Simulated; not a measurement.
# Angle-resolved view of monolayer WCu2S4, part 3 of 3

Wanted: the bands by layer, the work function or ionisation potential, and valence spectra of monolayer WCu2S4. Spin–orbit coupling is left out of the bands unless a step names it.

DFT, PBEsol, plane-wave PAW, default files, scalar-relativistic.

So far, gap on the k-mesh (eV): step 3 (relaxing the atoms) 1.59.

## 4. Bands by layer (continued)

Share of each shell in the spectrum's area (%), by photon energy:

```
shell  21.2 eV  40.8 eV  250 eV  1486.7 eV  8047.8 eV
 S 3s      0.0     10.6     7.4       26.7       51.3
 S 3p     54.8      6.4    14.3       12.2        3.4
 W 6s      0.0      0.0     0.1        0.6        3.6
 W 5d     32.3     34.7     0.2       20.8       32.3
Cu 4s      0.1      0.3     0.2        1.3        4.3
Cu 3d     12.5     47.9    77.7       38.2        4.5
```

Cross sections used, in Mb an electron:

| shell | 21.2 eV | 40.8 eV | 250 eV | 1486.7 eV | 8047.8 eV |
| --- | --- | --- | --- | --- | --- |
| S 3s | - | 0.21 | 0.029 | 9.8e-4 | 1.5e-5 |
| S 3p | 1.1 | 0.14 | 0.026 | 2.5e-4 | 8.4e-7 |
| W 6s | 0.033 | 0.013 | 0.0033 | 2.4e-4 | 1.2e-5 |
| W 5d | 5.5 | 1.7 | 0.0062 | 0.0015 | 1.9e-5 |
| Cu 4s | 0.027 | 0.035 | 0.0056 | 2.8e-4 | 7.6e-6 |
| Cu 3d | 0.80 | 1.00 | 0.17 | 8.0e-4 | 1.0e-6 |

Regions along c: top from 10.6 to 14.1 Å, middle from 8.2 to 9.4 Å.

States with weight above 0.08 nearest the zero at M of the zone, within the window kept, -6.2 to 6.5 eV (levels that the program groups as degenerate share a row):

| E (eV) | weight, total | weight, top | weight, middle |
| --- | --- | --- | --- |
| -2.28 | 2.00 | 0.01 | 1.75 |
| -2.25 | 1.00 | 0.02 | 0.77 |
| -2.16 | 1.00 | 0.00 | 0.85 |
| -2.13 | 2.00 | 0.08 | 1.34 |
| -1.77 | 1.00 | 0.02 | 0.72 |
| -0.23 | 2.00 | 0.21 | 0.82 |
| 0.00 | 1.00 | 0.04 | 0.47 |
| 2.04 | 1.00 | 0.11 | 0.33 |
| 2.25 | 1.00 | 0.06 | 0.44 |
| 2.67 | 1.00 | 0.12 | 0.48 |

States with weight above 0.08 nearest the zero at Γ of the zone, within the window kept, -6.2 to 6.5 eV (levels that the program groups as degenerate share a row):

| E (eV) | weight, total | weight, top | weight, middle |
| --- | --- | --- | --- |
| -2.14 | 1.00 | 0.00 | 0.92 |
| -2.10 | 1.00 | 0.01 | 0.73 |
| -1.99 | 2.00 | 0.19 | 1.01 |
| -1.68 | 1.00 | 0.06 | 0.64 |
| -1.52 | 1.00 | 0.04 | 0.60 |
| -0.73 | 2.00 | 0.06 | 1.18 |
| -0.68 | 1.00 | 0.06 | 0.62 |
| 1.59 | 1.00 | 0.05 | 0.47 |
| 1.95 | 1.00 | 0.04 | 0.71 |
| 2.19 | 1.00 | 0.15 | 0.33 |

States with weight above 0.08 nearest the zero at X of the zone, within the window kept, -6.2 to 6.5 eV (levels that the program groups as degenerate share a row):

```csv
E (eV),"weight, total","weight, top","weight, middle"
-2.12,1.00,0.02,0.76
-1.99,1.00,0.01,0.80
-1.90,1.00,0.01,0.83
-1.87,1.00,0.02,0.70
-1.56,1.00,0.03,0.69
-1.05,1.00,0.06,0.65
-0.57,1.00,0.08,0.44
-0.21,1.00,0.11,0.41
1.77,1.00,0.07,0.56
2.06,1.00,0.07,0.47
```

The largest force component on a free atom is 0.024 eV/Å, so the atoms are at rest for these settings too.

## 5. A slab without images along the normal

Cutting the Coulomb interaction along the normal removes the images by another route.

Input file input.yaml:

```yaml
crystal:
  lattice:
    - [5.41400866, 0.0, 0.0]
    - [0.0, 5.41400866, 0.0]
    - [0.0, 0.0, 17.5795344979]
  atoms:
    - { symbol: S, position: [0.7604827289, 0.2395172711, 0.5724258432] }
    - { symbol: S, position: [0.2395172711, 0.7604827289, 0.5724258432] }
    - { symbol: W, position: [0.0, 0.0, 0.5] }
    - { symbol: Cu, position: [0.5, 0.0, 0.5] }
    - { symbol: Cu, position: [0.0, 0.5, 0.5] }
    - { symbol: S, position: [0.2395172711, 0.2395172711, 0.4275741568] }
    - { symbol: S, position: [0.7604827289, 0.7604827289, 0.4275741568] }
  periodic: [true, true, false]
kpoints:
  mp_grid: { grid: [6, 6, 1] }
scf:
  occupations: { method: fermi_dirac, width: 0.02 }
  n_extra_bands: 11
hamiltonian:
  xc: pbesol
  pseudopotentials: { kind: paw }
output:
  forces: true
  write_potential: true
  volumetric_format: []
  dos:
    projected: true
    de: 0.05
    e_range: [-30, 12]
    method: { smearing: { sigma: 0.12, scheme: gaussian } }
```

Launch:

```console
dft run input.yaml --threads 4 --pin off --max-ram 12288MiB --backend cpu --events-out ev --progress --plain --runs-dir out
```

Numbers of over 12 decimals in the logs are rounded to 6 here.

Output:

```text
Warning: crystal.periodic: the lattice vector that does not repeat stood 0.000° off the slab's normal, 17.580 Å along it as the deck builds it. The run solves the slab on a vector along the normal, 28.893 Å long, with every atom where it was (on the deck's vector they left 15.03 Å outside them, and the widest stretch free of ions among them is 1.27 Å). A fractional position that the run reports is one of the run's ce [...]
crystal.periodic: the lattice vector that does not repeat stood 0.000° off the slab's normal, 17.580 Å along it as the deck builds it. The run solves the slab on a vector along the normal, 28.893 Å long, with every atom where it was (on the deck's vector they left 15.03 Å outside them, and the widest stretch free of ions among them is 1.27 Å). A fractional position that the run reports is one of the run's cell, which [...]
[...]
Crystal: 7 atoms, lattice volume = 846.892 Å³
Basis set: ecut = 420 eV, 16437 PW (Γ), exchange–correlation on 80×80×400 points (8 copies of the dense FFT grid, shifted against one another)
Bands: 49, of which v1, the nominal top of the filled ones, is band 38 counted from 1 (37 counted from 0)
Symmetry: 8 space group operations
[...]
k-points: 10 of 36
[...]
SCF iter   1: F=—  HF=-26976.731510 eV  |F-HF|=—  |Δ(HF+E_count)|=         —  Δρ=4.62e-3  dr2=2.08e-1  ethr=1.77e-3  ⟨swp⟩=17.3  Hψ=3441  notcnv=0
[...]
SCF iter   9: F=-26976.701278 eV  HF=-26976.701278 eV  |F-HF|=7.58e-9  |Δ(HF+E_count)|=   2.38e-7  Δρ=1.33e-6  dr2=2.65e-8  ethr=1.32e-10  ⟨swp⟩=31.8  Hψ=5811  notcnv=0
SCF 1 converged in 9 iterations: F = -26976.701278 eV  dr2 = 2.65e-8
[...]
SCF converged after 9 iterations
Free energy (F): -26976.701278 eV
[...]
Internal energy: -26976.701278 eV  (E = F + TS)
E sigma→0 (E₀):  -26976.701278 eV
Fermi energy:    -4.936537 eV
[...]
--- Forces (eV/Å), atoms counted from 1 ---
  atom   1  S      0.00640148    -0.00640148     0.02375703
  atom   2  S     -0.00640148     0.00640148     0.02375703
  atom   3  W      0.00000000    -0.00000000    -0.00000000
  atom   4  Cu    -0.00000000    -0.00000000     0.00000000
  atom   5  Cu    -0.00000000     0.00000000     0.00000000
  atom   6  S     -0.00640148    -0.00640148    -0.02375703
  atom   7  S      0.00640148     0.00640148    -0.02375703
  max |Σ_I F_I| component: 1.65e-16 eV/Å
--- Band table (eV; the first three rows and the last of 10) ---
  k-point 0: bands = [... 34 lower, -7.2539, -6.4564, -6.4564, -6.4098, -4.1434, -3.7840, -3.5353, -3.1357, ... 7 higher]
  k-point 1: bands = [... 34 lower, -7.0419, -6.6643, -6.5816, -6.1795, -4.0369, -3.8074, -3.4199, -3.1597, ... 7 higher]
  k-point 2: bands = [... 34 lower, -7.2934, -6.7411, -6.4305, -6.0107, -3.9046, -3.8023, -3.3165, -3.0902, ... 7 higher]
  k-point 9: bands = [... 34 lower, -7.5030, -5.9548, -5.9548, -5.7293, -3.6942, -3.4827, -3.0636, -2.6000, ... 7 higher]
  ° read free of the cell's end (the report's vacuum.weakly_bound_levels)
```

Wall time 10 s (4 threads of Intel Xeon Platinum 8488C (Sapphire Rapids), shared host); peak memory 1.5 GiB; 39 s of CPU time.

Numbers from this step:

- Fermi energy: -4.937 eV

Maxima picked by a test of local sharpness, so broad peaks and shoulders can be missing; peaks within 0.45 eV of a curve's cut are left out. Valence peaks, by row:

```csv
photon energy (eV),binding energy (eV),height (% of the maximum within 13 eV),main shell,its share (%)
21.2,4.957,49.83,S 3p,56.25
21.2,4.107,98.02,S 3p,49.33
21.2,3.857,100,S 3p,58.5
21.2,3.107,84.02,S 3p,63.63
21.2,2.557,75.91,S 3p,57.57
21.2,2.107,80.35,W 5d,36.97
21.2,0.3573,51.18,S 3p,81.94
60,13.11,8.734,S 3s,87.93
60,12.41,38.63,S 3s,79.33
60,3.807,49.92,Cu 3d,58.61
60,3.107,47.32,Cu 3d,64.66
60,2.107,100,Cu 3d,86.7
60,0.7073,25.66,Cu 3d,70.76
60,0.3573,27.02,Cu 3d,65.27
150,13.11,5.298,S 3s,86.66
150,12.41,21.21,S 3s,86.37
150,3.807,43.14,Cu 3d,74.2
150,3.107,43.26,Cu 3d,77.38
150,2.157,100,Cu 3d,95.06
150,0.3573,26.6,Cu 3d,72.51
1487,13.11,25.04,S 3s,88.25
1487,12.41,100,S 3s,88.18
1487,4.107,44.58,W 5d,42.28
1487,3.857,45.79,Cu 3d,42.53
1487,3.107,40.96,Cu 3d,51.49
1487,2.107,78.99,Cu 3d,75.66
1487,0.7073,20.43,Cu 3d,61.27
1487,0.3573,21.04,Cu 3d,57.78
5950,13.11,27.34,S 3s,81.85
5950,12.41,100,S 3s,89.3
5950,4.957,15.14,W 5d,52.8
5950,4.157,24.73,W 5d,73.47
5950,3.107,14.78,W 5d,58.95
5950,2.057,22.02,W 5d,57.31
5950,0.7573,5.393,W 5d,50.27
```

From the valence-band maximum. Planar mean, electrostatic potential against z:

```
z (Å)  planar mean, electrostatic potential (eV)
    0                                       5.73
    1                                       5.73
    2                                       5.73
    3                                       5.73
    4                                       5.73
    5                                       5.72
    6                                       5.48
    7                                      0.194
    8                                      -4.95
    9                                      -9.97
   10                                      -3.32
   11                                       4.10
   12                                       5.67
   13                                       5.73
   14                                       5.73
   15                                       5.73
   16                                       5.73
   17                                       5.73
   18                                       5.73
   19                                       5.73
   20                                       5.73
   21                                       5.73
   22                                       5.73
   23                                       5.73
   24                                       5.73
   25                                       5.73
   26                                       5.73
   27                                       5.73
   28                                       5.73
```

Spectra as before, but with a recipe of its own (widths, and in some runs the light), which changes peak heights and what is resolved: Gaussian 0.15 eV, Lorentzian 0.2 eV plus 0 times the binding energy, linear light, analyser at 10°, emission 30° from the normal, Fermi edge at 20 K; some photon energies differ too.

The two runs compared:

| quantity | this run | base run | difference |
| --- | --- | --- | --- |
| gap on the k-mesh (eV) | 1.5859 | 1.5859 | -3.4e-5 |

The ionisation potential, upper vacuum level less the lowest empty level (Kohn–Sham affinity) and gap on the k-mesh move by 0.00 eV at most against the base run, and the converged energy is the same to the last digits.

## 6. Constant-energy maps

Analysers record intensity over the zone at fixed energy, so the same weights are taken on a square grid of wave vectors.

Edit input.yaml of step 5 so:

```diff
@@ -13,3 +13,2 @@
     - { symbol: S, position: [0.7604827289, 0.7604827289, 0.4275741568] }
-  periodic: [true, true, false]
 kpoints:
@@ -26,6 +25,18 @@
   volumetric_format: []
-  dos:
-    projected: true
-    de: 0.05
-    e_range: [-30, 12]
-    method: { smearing: { sigma: 0.12, scheme: gaussian } }
+  eigenstates:
+    kpoints:
+      - [0.3796003, 0.3796003, 0.0]
+      - [0.4571503, 0.3796003, 0.0]
+      - [-0.4652998, 0.3796003, 0.0]
+      - [-0.3877498, 0.3796003, 0.0]
+      - [-0.3101998, 0.3796003, 0.0]
+      - [-0.2326499, 0.3796003, 0.0]
+      # [... 73 more points ...]
+      - [0.07755, -0.07755, 0.0]
+      - [0.0, 0.0, 0.0]
+    e_range: [-3.0, 1.5]
+    unfold:
+      supercell_matrix: [[1, 0, 0], [0, 1, 0], [0, 0, 1]]
+      layers:
+        axis: 3
+        edges: [0.200037, 0.399132, 0.465869, 0.534131, 0.600868, 0.799963]
```

Output:

```text
[...]
Crystal: 7 atoms, lattice volume = 515.282 Å³
Basis set: ecut = 420 eV, 10015 PW (Γ), exchange–correlation on 80×80×240 points (8 copies of the dense FFT grid, shifted against one another)
Bands: 49, of which v1, the nominal top of the filled ones, is band 38 counted from 1 (37 counted from 0)
Symmetry: 8 space group operations
[...]
k-points: 10 of 36
[...]
SCF iter   1: F=—  HF=-26976.731395 eV  |F-HF|=—  |Δ(HF+E_count)|=         —  Δρ=5.72e-3  dr2=1.88e-1  ethr=1.77e-3  ⟨swp⟩=9.5  Hψ=2417  notcnv=0  defer=2
[...]
SCF iter  10: F=-26976.701282 eV  HF=-26976.701282 eV  |F-HF|=1.82e-10  |Δ(HF+E_count)|=   1.25e-8  Δρ=3.42e-7  dr2=8.52e-10  ethr=1.32e-10  ⟨swp⟩=12.5  Hψ=3377  notcnv=0
SCF 1 converged in 10 iterations: F = -26976.701282 eV  dr2 = 8.52e-10
[...]
SCF converged after 10 iterations
Free energy (F): -26976.701282 eV
[...]
Internal energy: -26976.701282 eV  (E = F + TS)
E sigma→0 (E₀):  -26976.701282 eV
Fermi energy:    -1.320631 eV
[...]
--- Forces (eV/Å), atoms counted from 1 ---
  atom   1  S      0.00637624    -0.00637624     0.02377293
  atom   2  S     -0.00637624     0.00637624     0.02377293
  atom   3  W      0.00000000     0.00000000     0.00000000
  atom   4  Cu    -0.00000000     0.00000000     0.00000000
  atom   5  Cu    -0.00000000     0.00000000     0.00000000
  atom   6  S     -0.00637624    -0.00637624    -0.02377293
  atom   7  S      0.00637624     0.00637624    -0.02377293
  max |Σ_I F_I| component: 1.04e-17 eV/Å
--- Band table (eV; the first three rows and the last of 10) ---
  k-point 0: bands = [... 34 lower, -3.6380, -2.8405, -2.8405, -2.7940, -0.5275, -0.1681, 0.0807, 0.4802, ... 7 higher]
  k-point 1: bands = [... 34 lower, -3.4260, -3.0484, -2.9657, -2.5636, -0.4209, -0.1915, 0.1960, 0.4562, ... 7 higher]
  k-point 2: bands = [... 34 lower, -3.6775, -3.1252, -2.8146, -2.3948, -0.2886, -0.1864, 0.2994, 0.5258, ... 7 higher]
  k-point 9: bands = [... 34 lower, -3.8871, -2.3389, -2.3389, -2.1134, -0.0783, 0.1332, 0.5523, 1.0159, ... 7 higher]
```

The job ended after 37 s (4 threads; peak memory 1.7 GiB; 2.4 min of CPU time).

This step gave:

| Quantity | Value |
| --- | --- |
| Fermi energy | -1.321 eV |

A(k, E = -0.30 eV), top over kx and ky. Zero: valence-band maximum; centre [0, 0, 0]; axes [1, 0, 0], [0, 1, 0].

Ten even steps from '_' (0.049 eV⁻¹) to '@' (0.387 eV⁻¹):
```
@@%%@@@@%%++======++**##%%@@%%@@@@
%%%%%%@@@@##++====++++##@@%%%%%%@@
@@%%%%%%@@##++++====++##@@@@%%%%%%
@@@@%%@@%%##**++======**%%@@@@%%@@
%%@@@@%%%%##**++==----==**%%@@@@%%
++########**++----::::::==**######
==++++****++--::......::--==++++**
====++++++--::______..::--====++++
==========--..______..--==========
++++====--::..______::--++++++====
**++++==--::......::--++****++++==
######**==::::::----++**########++
%%@@@@%%**==----==++**##%%%%@@@@%%
@@%%@@@@%%**======++**##%%@@%%@@@@
%%%%%%@@@@##++====++++##@@%%%%%%@@
@@%%%%%%@@##++++====++##@@@@%%%%%%
@@@@%%@@%%##**++======++%%@@@@%%@@
```
Columns: kx (Å⁻¹) from -0.72 to 0.72; rows upwards: ky (Å⁻¹) from -0.72 to 0.72.

A(k, E = -0.80 eV), top over kx and ky. Zero: valence-band maximum; centre [0, 0, 0]; axes [1, 0, 0], [0, 1, 0].

Ten even steps from '0' (0.046 eV⁻¹) to '9' (0.265 eV⁻¹):
```
00001364433100000
00000243334100000
00000143334200000
00000133345310000
10000244578521000
32112344569953211
64434433435985443
43334434533674333
43335545554553334
33347633543443334
34458953433443446
11235996544321123
00012587544200001
00001354333100000
00000243334100000
00000143334200000
00000133446310000
```
Columns: kx (Å⁻¹) from -0.72 to 0.72; rows upwards: ky (Å⁻¹) from -0.72 to 0.72.

Levels are drawn here with a half width of 0.2 eV, so heights of A(k,E) don't compare between steps with other widths.

In the map at -0.30 eV the intensity peaks 1.02 Å⁻¹ from the map's centre (the map runs past the first zone), and 93 % of the points pass 30 % of that peak; the grid step of 0.09 Å⁻¹ is coarse against sharp contours.

## 7. Outcome

| Item | Value |
| --- | --- |
| ionisation potential | 5.73 eV |
| electron affinity (Kohn–Sham) | 4.14 eV |

What this shows: The valence top of monolayer WCu2S4 lies 5.73 eV below the vacuum and the lowest empty level 4.14 eV. The gap on the path is indirect, from M to Γ. The scalar-relativistic gap is 0.18 eV wider than in the crystal as given, the usual direction, since the bands that disperse along the stacking narrow in few sheets; relaxation of the sheet may add to it. At 21.2 eV the valence spectrum has its highest listed peaks within 10.8 eV at 2.1 eV (mixed, W 5d leading), 2.6 eV (S 3p), 3.1 eV (S 3p), 3.8 eV (S 3p) and 4.2 eV (mixed, S 3p leading). At 1486.7 eV the valence spectrum has its highest listed peaks within 13 eV at 2.1 eV (Cu 3d), 3.1 eV (Cu 3d), 3.8 eV (mixed, Cu 3d leading), 4.2 eV (mixed, W 5d leading) and 12.4 eV (S 3s). The shell named is the one with most of the intensity, cross sections included, not always the one with most states there. In the main run, from 1486.7 eV towards hard X-rays the S 3s share grows by 25 points, as its cross section falls more slowly with photon energy than those of the shells it gains on. With Coulomb interaction cut along the normal, the ionisation potential stays within 0.02 eV. The structure comes from a computed Materials Project entry, not from a measurement. The in-plane lattice is the parent's, not this functional's own, and band edges are sensitive to such strain. Spin–orbit coupling is left out, which matters for the heavy atoms here. The affinity uses the Kohn–Sham gap, which is too small, so the true affinity is lower and the true ionisation potential usually higher.

[Logs are printed without paths, hosts, clocks, repeated set-up lines and the standing remarks that a program may print on its own settings, such as how far it seeks lower states.]

[Hosts, paths, dates, database ids (printed as entryN), source tags and the programs' standing remarks are cut or masked in the printed files.]

[Maps of the electrostatic potential energy from the program leave out the sawtooth potential of an applied field or a dipole correction, so their vacuum need not be flat; work functions include it.]
